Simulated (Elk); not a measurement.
# Cost against accuracy in the optics of SrCl2

Aim: to see which settings the spectrum of SrCl2 depends on, and what each costs.

Method: DFT, PBE, all-electron APW+lo, Dirac cores, scalar-relativistic bands, independent-particle optical response without local fields, in Elk 11.2.3 (patched build).

This is a report of a sequence of runs, with most program output left out.

## Step 1: The starting structure

The structure is cubic, space group Fm-3m (No. 225). The conventional cell has a = 6.977 Å, b = 6.977 Å, c = 6.977 Å, α = 90.00°, β = 90.00°, γ = 90.00°. Nearest to Sr lie 8 Cl at 3.02 Å. Nearest to Cl lie 4 Sr at 3.02 Å. Farther neighbours and most contacts between anions are not listed.

## Step 2: Ground state

The self-consistent density comes first; it also tells whether there is a gap, which decides the occupations and the need for a Drude term.

This step: DFT, PBE, all-electron APW+lo, Dirac cores, scalar-relativistic bands, ground state (Elk 11.2.3 (patched build)).

elk.in reads:

```
tasks
  0
  120

xctype
  20

nempty
  14

lorbcnd
  .true.

rgkmax
  7.0

swidth
  0.0018375

maxscl
  100

epsengy
  1e-05

sppath
  './'

avec
  0.0000000000 6.5920261268 6.5920261268
  6.5920261268 0.0000000000 6.5920261268
  6.5920261268 6.5920261268 0.0000000000

atoms
  2
  'Sr.in'
  1
  0.0000000000 0.0000000000 0.0000000000   0.000 0.000 0.000
  'Cl.in'
  2
  0.7500000000 0.7500000000 0.7500000000   0.000 0.000 0.000
  0.2500000000 0.2500000000 0.2500000000   0.000 0.000 0.000

ngridk
  5 5 5

vkloff
  0.0500 0.1500 0.2500
```

Command:

```
$ OMP_NUM_THREADS=2 elk
```

Elapsed: 65 s, on 2 threads of Arm Neoverse V2, shared host; peak memory 0.14 GiB; 2.1 min of CPU time.

Read-outs, printed or worked out from the files:

| Property | Result |
| --- | --- |
| total energy | -4103 Ha |
| Fermi energy | 2.070 eV |
| DOS at the Fermi level | 1.98e-9 states/eV/cell |
| gap on the k-mesh | 5.459 eV |
| direct gap on the mesh | 5.736 eV |

There is a gap, 5.46 eV on this mesh (points off the mesh can give less), so no carriers' term is needed.

## Step 3: Independent particles

With the density converged, the vertical transitions are summed over the zone.

This step: DFT, PBE, all-electron APW+lo, Dirac cores, scalar-relativistic bands, independent-particle optical response without local fields (Elk 11.2.3 (patched build)).

elk.in, as its differences from that of step 2:

```diff
@@ -1,4 +1,6 @@
 tasks
-  0
-  120
+  121
+
+optcomp
+  1 1
 
@@ -17,9 +19,7 @@
 swidth
-  0.0018375
+  0.0036749
 
-maxscl
-  100
-
-epsengy
-  1e-05
+wplot
+  400 100 0
+  0.0 0.55124
```

Command:

```
$ OMP_NUM_THREADS=2 elk
```

It took 0.96 s on 2 threads; peak memory 0.04 GiB; 2 s of CPU time.

Numbers from this step:

- electronic dielectric constant ε∞, mean over x, y and z (by symmetry where fewer were run): 3.063

The Im ε, E ∥ x has structure finer than the step of the table below, so its rows give means over 0.5 eV, whole bins alone (the curve runs from 0 to 15.0 eV). Peaks (eV: height): 7.61: 7.67, 8.25: 6.25, 9.71: 4.24, 12.15: 2.39.

Sum at mesh points, not converged in k; values under the direct gap are tails of Lorentzian lines. Table of Im ε, E ∥ x by photon energy; means over each step:

```tsv
photon energy (eV)	Im ε, E ∥ x
0.5	0.00243
1.0	0.00497
1.5	0.00775
2.0	0.0109
2.5	0.0147
3.0	0.0195
3.5	0.0258
4.0	0.0348
4.5	0.0486
5.0	0.0738
5.5	0.178
6.0	0.428
6.5	1.67
7.0	2.40
7.5	6.27
8.0	6.23
8.5	5.03
9.0	3.09
9.5	3.57
10.0	3.58
10.5	2.23
11.0	1.85
11.5	1.75
12.0	2.08
12.5	1.87
13.0	2.07
13.5	1.48
14.0	1.37
14.5	1.54
```

## Step 4: RPA with local fields

The induced potential is part of this response.

This step: DFT, PBE, all-electron APW+lo, Dirac cores, scalar-relativistic bands, RPA, optical limit (Elk 11.2.3 (patched build)).

elk.in, as its differences from that of step 3:

```diff
@@ -1,3 +1,9 @@
 tasks
-  121
+  320
+
+fxctype
+  1
+
+gmaxrf
+  2
```

Command:

```
$ OMP_NUM_THREADS=2 elk
```

The job ended after 1.9 min (2 threads; peak memory 0.14 GiB).

Read-outs, printed or worked out from the files:

| Item | Value |
| --- | --- |
| electronic dielectric constant ε∞, mean over x, y and z (by symmetry where fewer were run) | 2.658 |

The runs together. Table of Im ε by photon energy; read off at these points:

```tsv
photon energy (eV)	base run	RPA with local fields
0.00	0	-
0.50	0.00243	0.00185
1.00	0.00496	0.00379
1.50	0.00774	0.00590
2.00	0.0109	0.00831
2.50	0.0147	0.0112
3.00	0.0195	0.0148
3.50	0.0257	0.0196
4.00	0.0346	0.0263
4.50	0.0482	0.0367
5.00	0.0725	0.0558
5.50	0.145	0.117
6.00	0.347	0.285
6.50	2.28	1.91
7.00	2.27	1.61
7.50	6.39	4.07
7.61	7.65	4.88
7.80	7.56	5.53
8.00	5.63	4.28
8.25	6.25	4.81
8.50	4.98	3.75
8.59	5.30	4.33
9.00	2.94	2.52
9.50	3.44	2.54
9.71	4.24	2.91
10.00	3.39	2.86
10.50	2.16	2.11
11.00	1.95	1.45
11.50	1.70	1.30
12.00	1.99	1.28
12.50	1.97	1.25
13.00	2.30	1.47
13.50	1.48	1.31
14.00	1.40	0.923
14.50	1.65	0.964
```

ε∞ goes from 3.06 to 2.66, at 2.7 times the base run's time with the bands' step included (this step alone took 1.9 min, against 0.96 s).

## Step 5: ALDA kernel

The adiabatic LDA kernel adds short-range exchange and correlation to the response; in crystals it binds no excitons.

This step: DFT, PBE, all-electron APW+lo, Dirac cores, scalar-relativistic bands, linear-response TDDFT with the ALDA kernel, optical limit (Elk 11.2.3 (patched build)).

elk.in, as its differences from that of step 4:

```diff
@@ -4,3 +4,3 @@
 fxctype
-  1
+  3
```

Command:

```
$ OMP_NUM_THREADS=2 elk
```

Elapsed: 1.8 min, on 2 threads; peak memory 0.15 GiB.

Numbers from this step:

| Item | Value |
| --- | --- |
| electronic dielectric constant ε∞, mean over x, y and z (by symmetry where fewer were run) | 2.786 |

The Im ε has structure finer than the step of the table below, so its rows give means over 0.5 eV, whole bins alone (the curve runs from 0.0375 to 15.0 eV). Peaks (eV: height): RPA with local fields 6.53: 2.02, 7.80: 5.53, 8.29: 4.88, 8.66: 4.57, 9.86: 3.09; ALDA kernel 6.53: 2.51, 7.80: 6.11, 8.25: 5.15, 8.62: 4.50, 9.82: 3.24.

The runs together. The Im ε by photon energy; means over each step:

```tsv
photon energy (eV)	RPA with local fields	ALDA kernel
0.5	0.00185	0.00208
1.0	0.00379	0.00426
1.5	0.00591	0.00665
2.0	0.00833	0.00939
2.5	0.0112	0.0127
3.0	0.0149	0.0169
3.5	0.0197	0.0224
4.0	0.0265	0.0304
4.5	0.0371	0.0429
5.0	0.0570	0.0669
5.5	0.149	0.182
6.0	0.360	0.447
6.5	1.36	1.70
7.0	1.68	2.17
7.5	4.11	5.14
8.0	4.61	5.02
8.5	4.17	4.17
9.0	2.65	2.65
9.5	2.55	2.78
10.0	2.92	2.97
10.5	2.19	1.96
11.0	1.52	1.47
11.5	1.37	1.37
12.0	1.40	1.49
12.5	1.24	1.33
13.0	1.41	1.57
13.5	1.25	1.26
14.0	0.926	0.959
14.5	0.956	1.04
```

Against “RPA with local fields”: ε∞ goes from 2.66 to 2.79, at about the same cost with the bands' step included (this step alone took 1.8 min, against 1.9 min).

## Step 6: RPA-bootstrap kernel with scissors of 1.5 eV

The RPA-bootstrap kernel takes its long-range strength once from the RPA dielectric constant, with no iteration.

This step: DFT, PBE, all-electron APW+lo, Dirac cores, scalar-relativistic bands, linear-response TDDFT with the rbo kernel, optical limit (Elk 11.2.3 (patched build)).

elk.in, as its differences from that of step 5:

```diff
@@ -4,3 +4,3 @@
 fxctype
-  3
+  212
 
@@ -31,2 +31,5 @@
 
+scissor
+  0.055124
+
 sppath
```

Command:

```
$ OMP_NUM_THREADS=2 elk
```

The job ended after 1.8 min (2 threads; peak memory 0.09 GiB).

The run ended with an error.

The program's message: “Error(genvfxc): fxctype not defined : 212 0 0”

## Step 7: A changed input

In this try the input is made faulty on purpose, to show what that does.

This step: DFT, PBE, all-electron APW+lo, Dirac cores, scalar-relativistic bands, independent-particle optical response without local fields (Elk 11.2.3 (patched build)).

elk.in, as its differences from that of step 6:

```diff
@@ -1,9 +1,3 @@
 tasks
-  320
-
-fxctype
-  212
-
-gmaxrf
-  2
+  121
 
@@ -25,3 +19,3 @@
 swidth
-  0.0036749
+  0.0734986
 
@@ -30,5 +24,2 @@
   0.0 0.55124
-
-scissor
-  0.055124
```

Command:

```
$ OMP_NUM_THREADS=2 elk
```

Elapsed: 0.96 s, on 2 threads; peak memory 0.04 GiB.

The run finished. A setting was moved off its sound value on purpose, so it serves as a test and not as the result.

The fault put into the input: a broadening of electronvolts.

The base run's input doesn't have this fault.

ε∞ goes from 3.06 to 2.97, at about the same cost with the bands' step included (this step alone took 0.96 s, against 0.96 s). The lines are 2 eV wide here and 0.1 eV there, which moves peaks by itself.

The Im ε has structure finer than the step of the table below, so its rows give means over 0.5 eV, whole bins alone (the curve runs from 0 to 15.0 eV). Peaks (eV: height): sound run 7.61: 7.67, 8.25: 6.25, 9.71: 4.24, 12.15: 2.39; this run 8.51: 2.52.

The runs together. Table of Im ε by photon energy; means over each step:

```tsv
photon energy (eV)	sound run	this run
0.5	0.00243	0.0432
1.0	0.00497	0.0882
1.5	0.00775	0.136
2.0	0.0109	0.190
2.5	0.0147	0.252
3.0	0.0195	0.324
3.5	0.0258	0.413
4.0	0.0348	0.524
4.5	0.0486	0.665
5.0	0.0738	0.846
5.5	0.178	1.08
6.0	0.428	1.36
6.5	1.67	1.68
7.0	2.40	2.00
7.5	6.27	2.28
8.0	6.23	2.45
8.5	5.03	2.51
9.0	3.09	2.48
9.5	3.57	2.39
10.0	3.58	2.26
10.5	2.23	2.12
11.0	1.85	1.98
11.5	1.75	1.86
12.0	2.08	1.76
12.5	1.87	1.67
13.0	2.07	1.58
13.5	1.48	1.49
14.0	1.37	1.40
14.5	1.54	1.31
```

## Step 8: Ground state for the next step

The next step needs wave functions with its own mesh, basis or number of states, so the ground state is restarted with them.

This step: DFT, PBE, all-electron APW+lo, Dirac cores, scalar-relativistic bands, ground state (Elk 11.2.3 (patched build)).

elk.in, as its differences from that of step 7:

```diff
@@ -1,6 +1,4 @@
 tasks
-  121
-
-optcomp
-  1 1
+  1
+  120
 
@@ -10,3 +8,3 @@
 nempty
-  14
+  24
 
@@ -19,7 +17,9 @@
 swidth
-  0.0734986
+  0.0018375
 
-wplot
-  400 100 0
-  0.0 0.55124
+maxscl
+  100
+
+epsengy
+  1e-05
```

Command:

```
$ OMP_NUM_THREADS=2 elk
```

The job ended after 21 s (2 threads; peak memory 0.21 GiB).

## Step 9: More empty states

Transitions reach only as high as the empty bands summed, and the bands left out also lower the static response.

This step: DFT, PBE, all-electron APW+lo, Dirac cores, scalar-relativistic bands, independent-particle optical response without local fields (Elk 11.2.3 (patched build)).

elk.in, as its differences from that of step 8:

```diff
@@ -1,4 +1,6 @@
 tasks
-  1
-  120
+  121
+
+optcomp
+  1 1
 
@@ -17,9 +19,7 @@
 swidth
-  0.0018375
+  0.0036749
 
-maxscl
-  100
-
-epsengy
-  1e-05
+wplot
+  400 100 0
+  0.0 1.46997
```

Command:

```
$ OMP_NUM_THREADS=2 elk
```

It took 1.7 s on 2 threads; peak memory 0.04 GiB.

Numbers from this step:

```
electronic dielectric constant ε∞, mean over x, y and z (by symmetry where fewer were run) : 3.066
centre of weight of the strongest loss peak in the window                                  : 25.71 eV
```

The Im ε has structure finer than the step of the table below, so its rows give means over 0.5 eV, whole bins alone (the curve runs from 0 to 15.0 eV). Peaks (eV: height): base run 7.61: 7.67, 8.25: 6.25, 9.71: 4.24, 12.15: 2.39; more empty states 7.61: 7.60, 9.71: 4.23.

The runs together. Table of Im ε by photon energy; means over each step:

```tsv
photon energy (eV)	base run	more empty states
0.5	0.00243	0.00243
1.0	0.00497	0.00497
1.5	0.00775	0.00775
2.0	0.0109	0.0109
2.5	0.0147	0.0147
3.0	0.0195	0.0195
3.5	0.0258	0.0258
4.0	0.0348	0.0348
4.5	0.0486	0.0486
5.0	0.0738	0.0740
5.5	0.178	0.180
6.0	0.428	0.432
6.5	1.67	1.66
7.0	2.40	2.42
7.5	6.27	6.25
8.0	6.23	6.23
8.5	5.03	5.01
9.0	3.09	3.11
9.5	3.57	3.57
10.0	3.58	3.58
10.5	2.23	2.23
11.0	1.85	1.85
11.5	1.75	1.76
12.0	2.08	2.07
12.5	1.87	1.88
13.0	2.07	2.07
13.5	1.48	1.48
14.0	1.37	1.37
14.5	1.54	1.54
```

ε∞ hardly moves (3.063 to 3.066), in 34 % of the base run's time with the bands' step included (this step alone took 1.7 s, against 0.96 s). Some of the saving comes from restarting its ground state from the converged density.

## Step 10: Runs side by side

Missteps, static runs and runs along another axis are left out of this table.

Times include the step that made the bands; memory is that of the last step alone.

Times are for 2 threads of Arm Neoverse V2, shared host. Results by setting:

```tsv
no.	run	electronic dielectric constant ε∞, mean over x, y and z (by symmetry where fewer were run)	time	memory (GiB)
1	independent particles	3.063	66 s	0.04
2	RPA with local fields	2.658	2.9 min	0.14
3	ALDA kernel	2.786	2.9 min	0.15
4	more empty states	3.066	23 s	0.04
```

## Step 11: Outcome

| Item | Value |
| --- | --- |
| electronic dielectric constant ε∞, mean over x, y and z (by symmetry where fewer were run) (independent particles) | 3.06 |

What this shows: ε∞, missteps apart, moves most in “RPA with local fields” (-13 %) and “ALDA kernel, local fields included” (-9 %). It changes by under 1 % in “more empty states”. On the mesh the gap is 5.46 eV and the least direct gap 5.74 eV, so on this mesh the band edges lie at different points. Across the runs of step 10 the electronic dielectric constant ε∞, mean over x, y and z (by symmetry where fewer were run) runs from 2.66 (RPA with local fields) to 3.07 (more empty states), while the wall time spans a factor of 7.8. In the base spectrum excitons and phonon-assisted transitions are missing, and so are local fields; PBE gaps are as a rule too small, which pulls the onset down and ε∞ up. In the base run the sum runs over mesh points 0.31 Å⁻¹ apart with no interpolation, so peaks are partly noise of the mesh and static values carry its error. The mesh is shifted off Γ, so gaps read from it can miss the band edges. Besides steps told in other documents, this task had 1 step that the program refused or didn't finish; those not told in a step above aren't shown.

[Machine, clock and banner lines and Python warnings are left out of the logs.]

[Logs are printed without paths, hosts, clocks, repeated set-up lines and the standing remarks that a program may print on its own settings, such as how far it seeks lower states.]

[Hosts, paths, dates, database ids (printed as entryN), source tags and the programs' standing remarks are cut or masked in the printed files.]
